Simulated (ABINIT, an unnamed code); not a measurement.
# Cl (Cmce): one start, several treatments of the self-energy

Aim: compare treatments of exchange, screening and correlation for the gap of Cl (Cmce).

Method: PBE and many-body steps on it, plane waves, in ABINIT 10.8.3.

Report form: the programs' logs are mostly left out.

## 1. The starting structure

The structure is orthorhombic, space group Cmce (No. 64). The conventional cell has a = 6.290 Å, b = 4.500 Å, c = 8.210 Å, α = 90.00°, β = 90.00°, γ = 90.00°. Cl has 1 Cl at 2.02 Å nearest.

The cell and positions come from the Crystallography Open Database and are kept as given unless a step says otherwise.

## 2. Empty states on the mesh, 4×4×1 mesh, 222 bands

This step: ABINIT 10.8.3; DFT, PBE, plane waves, norm-conserving pseudopotentials.

The sums over transitions need many empty states on a uniform mesh; this step solves for them.

Input file run.abi:

```
acell 3*1.0 Angstrom
rprim 
  3.145000000000 -2.250000000000 0.000000000000
  3.145000000000 2.250000000000 0.000000000000
  0.000000000000 0.000000000000 8.210000000000
ntypat 1
znucl 17
natom 4
typat 1 1 1 1
xred 
  0.870000000000 0.130000000000 0.100000000000
  0.630000000000 0.370000000000 0.600000000000
  0.130000000000 0.870000000000 0.900000000000
  0.370000000000 0.630000000000 0.400000000000
pp_dirpath "pseudos"
pseudos "Cl.upf"
ecut 25
ngkpt 4 4 1
nshiftk 1
shiftk 0 0 0
kptopt 1
chksymbreak 0
iscf -2
irdden 1
istwfk *1
nband 222
nbdbuf 20
tolwfr 1e-09
nstep 60
prtvol 0
indata_prefix "in"
outdata_prefix "out"
tmpdata_prefix "tmp"
```

On the command line:

```bash
OMP_NUM_THREADS=1 mpirun -n 4 abinit run.abi > log
```

Wall time 83 s (4 MPI ranks of Intel Xeon Platinum 8488C (Sapphire Rapids), shared host); peak memory 0.46 GiB; 5.5 min of CPU time.

Numbers from this step:

```
gap                                                           : 2.469 eV
k of the valence top                                          : 0.5, 0.5, 0
k of the conduction bottom                                    : 0, 0, 0
least direct gap                                              : 2.525 eV
k points computed                                             : 7
lowest point of the top converged band, above the valence top : 75.1355 eV
```

On this mesh the gap is 2.469 eV.

The density comes from a self-consistent run that is not shown.

## 3. Screening, 4×4×1 mesh, 91 bands, screening to 114.3 eV

The RPA dielectric matrix is built and inverted for each q.

This step: RPA screening on PBE, plane waves, norm-conserving pseudopotentials.

run.abi: that of step 2 with these lines changed.

```diff
@@ -22,10 +22,11 @@
 chksymbreak 0
-iscf -2
-irdden 1
 istwfk *1
-nband 222
-nbdbuf 20
-tolwfr 1e-09
-nstep 60
-prtvol 0
+occopt 1
+irdwfk 1
+optdriver 3
+nband 91
+ecuteps 4.2
+inclvkb 2
+awtr 1
+symchi 1
 indata_prefix "in"
```

Elapsed: 21 s, on 4 MPI ranks; peak memory 0.85 GiB.

This step gave:

```
ε∞ with local fields, on this mesh, along the program's q direction : 2.677
the same without local fields                                       : 3.307
plasma frequency                                                    : 18.23 eV
plane waves in the screening matrix                                 : 329
```

Local fields lower ε∞ by 19 %. On a Γ-centred mesh this coarse the value itself is usually too large, while a short band sum pulls it down.

## 4. G0W0, Godby-Needs plasmon pole

The self-energy is evaluated for the states that the input lists, and the levels follow from it, in one-shot runs by the linearised quasiparticle equation.

This step: G0W0 on PBE, plane waves, norm-conserving pseudopotentials.

run.abi: that of step 3 with these lines changed.

```diff
@@ -25,8 +25,17 @@
 irdwfk 1
-optdriver 3
+optdriver 4
 nband 91
+gwcalctyp 0
+ecutsigx 25
+symsigma 1
+nkptgw 2
+kptgw 
+  0.5000000000 0.5000000000 0.0000000000
+  0.0000000000 0.0000000000 0.0000000000
+bdgw 
+  13 16
+  13 16
 ecuteps 4.2
-inclvkb 2
-awtr 1
-symchi 1
+irdscr 1
+ppmodel 1
 indata_prefix "in"
```

Wall time 7.8 s (4 MPI ranks); peak memory 0.84 GiB.

This step gave:

- G0W0 gap on the points computed: 5.705 eV
- starting gap on the mesh: 2.469 eV
- k of the valence top: 0.5, 0.5, 0
- k of the conduction bottom: 0, 0, 0
- Z at the valence top: 0.795
- Z at the conduction bottom: 0.798
- least direct G0W0 gap on the computed points: 5.745 eV

The gap on the mesh goes from 2.47 eV to 5.71 eV, a correction of +3.24 eV.

## 5. G0W0, Engel-Farid plasmon pole

run.abi: that of step 4 with these lines changed.

```diff
@@ -39,3 +39,3 @@
 irdscr 1
-ppmodel 1
+ppmodel 4
 indata_prefix "in"
```

The job ended after 5.5 s (4 MPI ranks; peak memory 0.71 GiB; 21 s of CPU time).

Numbers from this step:

| Item | Value |
| --- | --- |
| G0W0 gap on the points computed | 5.818 eV |
| starting gap on the mesh | 2.469 eV |
| k of the valence top | 0.5, 0.5, 0 |
| k of the conduction bottom | 0, 0, 0 |
| Z at the valence top | 0.803 |
| Z at the conduction bottom | 0.808 |
| least direct G0W0 gap on the computed points | 5.858 eV |

Against G0W0 in ABINIT (4×4×1 mesh, 91 bands, screening to 114.3 eV, Godby-Needs plasmon pole), the gap moves by +0.113 eV.

## 6. G0W0, Hybertsen-Louie plasmon pole

run.abi: that of step 5 with these lines changed.

```diff
@@ -39,3 +39,3 @@
 irdscr 1
-ppmodel 4
+ppmodel 2
 indata_prefix "in"
```

The job ended after 7.7 s (4 MPI ranks; peak memory 0.81 GiB).

Numbers from this step:

| Property | Result |
| --- | --- |
| G0W0 gap on the points computed | 5.793 eV |
| starting gap on the mesh | 2.469 eV |
| k of the valence top | 0.5, 0.5, 0 |
| k of the conduction bottom | 0, 0, 0 |
| least direct G0W0 gap on the computed points | 5.838 eV |

Against G0W0 in ABINIT (4×4×1 mesh, 91 bands, screening to 114.3 eV, Godby-Needs plasmon pole), the gap moves by +0.088 eV.

## 7. One-shot COHSEX

This step: one-shot COHSEX on PBE, plane waves, norm-conserving pseudopotentials.

run.abi: that of step 6 with these lines changed.

```diff
@@ -27,3 +27,3 @@
 nband 91
-gwcalctyp 0
+gwcalctyp 7
 ecutsigx 25
@@ -39,3 +39,2 @@
 irdscr 1
-ppmodel 2
 indata_prefix "in"
```

Elapsed: 2.1 s, on 4 MPI ranks; peak memory 0.18 GiB.

This step gave:

| Quantity | Value |
| --- | --- |
| quasiparticle gap on the points computed | 6.717 eV |
| starting gap on the mesh | 2.469 eV |
| k of the valence top | 0.5, 0.5, 0 |
| k of the conduction bottom | 0, 0, 0 |
| least direct quasiparticle gap on the computed points | 6.762 eV |

Against G0W0 in ABINIT (4×4×1 mesh, 91 bands, screening to 114.3 eV, Godby-Needs plasmon pole), the gap moves by +1.012 eV.

## 8. One-shot Hartree-Fock

This step: one-shot Hartree-Fock on PBE, plane waves, norm-conserving pseudopotentials.

run.abi: that of step 7 with these lines changed.

```diff
@@ -26,4 +26,4 @@
 optdriver 4
-nband 91
-gwcalctyp 7
+nband 18
+gwcalctyp 5
 ecutsigx 25
@@ -37,4 +37,4 @@
   13 16
-ecuteps 4.2
-irdscr 1
+ixc_sigma 40
+fftgw 31
 indata_prefix "in"
```

The job ended after 2 s (4 MPI ranks; peak memory 0.15 GiB; 7.2 s of CPU time).

This step gave:

```
quasiparticle gap on the points computed              : 11.98 eV
starting gap on the mesh                              : 2.469 eV
k of the valence top                                  : 0.5, 0.5, 0
k of the conduction bottom                            : 0, 0, 0
least direct quasiparticle gap on the computed points : 12.04 eV
```

Against G0W0 in ABINIT (4×4×1 mesh, 91 bands, screening to 114.3 eV, Godby-Needs plasmon pole), the gap moves by +6.278 eV.

## 9. Screening, 4×4×1 mesh, 91 bands, screening to 114.3 eV

This step: RPA screening on PBE, plane waves, norm-conserving pseudopotentials.

run.abi: that of step 8 with these lines changed.

```diff
@@ -25,16 +25,14 @@
 irdwfk 1
-optdriver 4
-nband 18
-gwcalctyp 5
-ecutsigx 25
-symsigma 1
-nkptgw 2
-kptgw 
-  0.5000000000 0.5000000000 0.0000000000
-  0.0000000000 0.0000000000 0.0000000000
-bdgw 
-  13 16
-  13 16
-ixc_sigma 40
-fftgw 31
+optdriver 3
+nband 91
+ecuteps 4.2
+inclvkb 2
+awtr 1
+symchi 1
+gwcalctyp 2
+nfreqre 16
+freqremax 40 eV
+nfreqim 8
+spmeth 1
+nomegasf 120
 indata_prefix "in"
```

Elapsed: 35 s, on 4 MPI ranks; peak memory 1.4 GiB.

This step gave:

| Property | Result |
| --- | --- |
| ε∞ with local fields, on this mesh, along the program's q direction | 2.683 |
| the same without local fields | 3.314 |
| plasma frequency | 18.23 eV |
| plane waves in the screening matrix | 329 |

## 10. G0W0, contour deformation

This step: G0W0 on PBE, plane waves, norm-conserving pseudopotentials.

run.abi: that of step 9 with these lines changed.

```diff
@@ -25,14 +25,16 @@
 irdwfk 1
-optdriver 3
+optdriver 4
 nband 91
+gwcalctyp 2
+ecutsigx 25
+symsigma 1
+nkptgw 2
+kptgw 
+  0.5000000000 0.5000000000 0.0000000000
+  0.0000000000 0.0000000000 0.0000000000
+bdgw 
+  13 16
+  13 16
 ecuteps 4.2
-inclvkb 2
-awtr 1
-symchi 1
-gwcalctyp 2
-nfreqre 16
-freqremax 40 eV
-nfreqim 8
-spmeth 1
-nomegasf 120
+irdscr 1
 indata_prefix "in"
```

It took 5.3 s on 4 MPI ranks; peak memory 1.1 GiB.

This step gave:

| Item | Value |
| --- | --- |
| G0W0 gap on the points computed | 5.279 eV |
| starting gap on the mesh | 2.469 eV |
| k of the valence top | 0.5, 0.5, 0 |
| k of the conduction bottom | 0, 0, 0 |
| least direct G0W0 gap on the computed points | 5.306 eV |

Against G0W0 in ABINIT (4×4×1 mesh, 91 bands, screening to 114.3 eV, Godby-Needs plasmon pole), the gap moves by −0.426 eV.

## 11. Side by side

Times are wall times on 4 MPI ranks of Intel Xeon Platinum 8488C (Sapphire Rapids), shared host, good to a factor of about two. A run's time includes the screening step that it read.

```
                               run   mesh  bands  screening cutoff (eV)  DFT gap (eV)  gap on the mesh (eV)  direct (eV)  ε∞ used  time
    G0W0, Godby-Needs plasmon pole  4×4×1     91                  114.3         2.469                 5.705        5.745     2.68  29 s
    G0W0, Engel-Farid plasmon pole  4×4×1     91                  114.3         2.469                 5.818        5.858     2.68  27 s
G0W0, Hybertsen-Louie plasmon pole  4×4×1     91                  114.3         2.469                 5.793        5.838     2.68  29 s
                   one-shot COHSEX  4×4×1     91                  114.3         2.469                 6.717        6.762     2.68  23 s
             one-shot Hartree-Fock  4×4×1      -                      -         2.469                11.983       12.035        -   2 s
         G0W0, contour deformation  4×4×1     91                  114.3         2.469                 5.279        5.306     2.68  40 s
```

## 12. Outcome

```yaml
g0w0_godby_needs_plasmon_pole: 5.705 eV
g0w0_engel_farid_plasmon_pole: 5.818 eV
g0w0_hybertsen_louie_plasmon_pole: 5.793 eV
one_shot_cohsex: 6.717 eV
one_shot_hartree_fock: 11.983 eV
g0w0_contour_deformation: 5.279 eV
known_limits: not at the basis limit; coarse k mesh
```

**Reading.** G0W0, Engel-Farid plasmon pole: +0.113 eV against G0W0, Godby-Needs plasmon pole. G0W0, Hybertsen-Louie plasmon pole: +0.088 eV against G0W0, Godby-Needs plasmon pole. One-shot COHSEX: +1.012 eV against G0W0, Godby-Needs plasmon pole. One-shot Hartree-Fock: +6.278 eV against G0W0, Godby-Needs plasmon pole. G0W0, contour deformation: −0.426 eV against G0W0, Godby-Needs plasmon pole. Bare exchange alone opens the gap to 11.98 eV; against G0W0, correlation takes back 6.28 eV. Static COHSEX lies above G0W0: it lacks the factor Z and overstates the Coulomb hole of the filled states. Bands and cutoff are finite, so the gap is not at the basis limit. The miss can reach some tenths of an eV and take either sign; the mesh is an error of its own. In the G0W0 runs levels were corrected at 2 k points alone, so a gap called «on the mesh» is the least over those, and an edge elsewhere would be missed. The 4×4×1 mesh is coarse for this cell, which bears on the long-range parts of exchange and screening.

[Paths, hosts, dates, memory and timing lines, banners, echoed tables and standing remarks are left out of the program output.]

[Logs are printed without paths, hosts, clocks, repeated set-up lines and the standing remarks that a program may print on its own settings, such as how far it seeks lower states.]

[Runs of the session that timed out or met a known fault of the program may be left out.]

[Hosts, paths, dates, database ids (printed as entryN), source tags and the programs' standing remarks are cut or masked in the printed files.]

[G0W0 gaps are taken among the corrected bands and points alone; a level outside them can change the order at an edge.]

[Where the unnamed code stands beside ABINIT at settings called matched, ABINIT's density can come from a denser mesh and the files from another edition; pairs whose starting gaps differed by over 0.03 eV were left out, so agreement reads better than it is.]
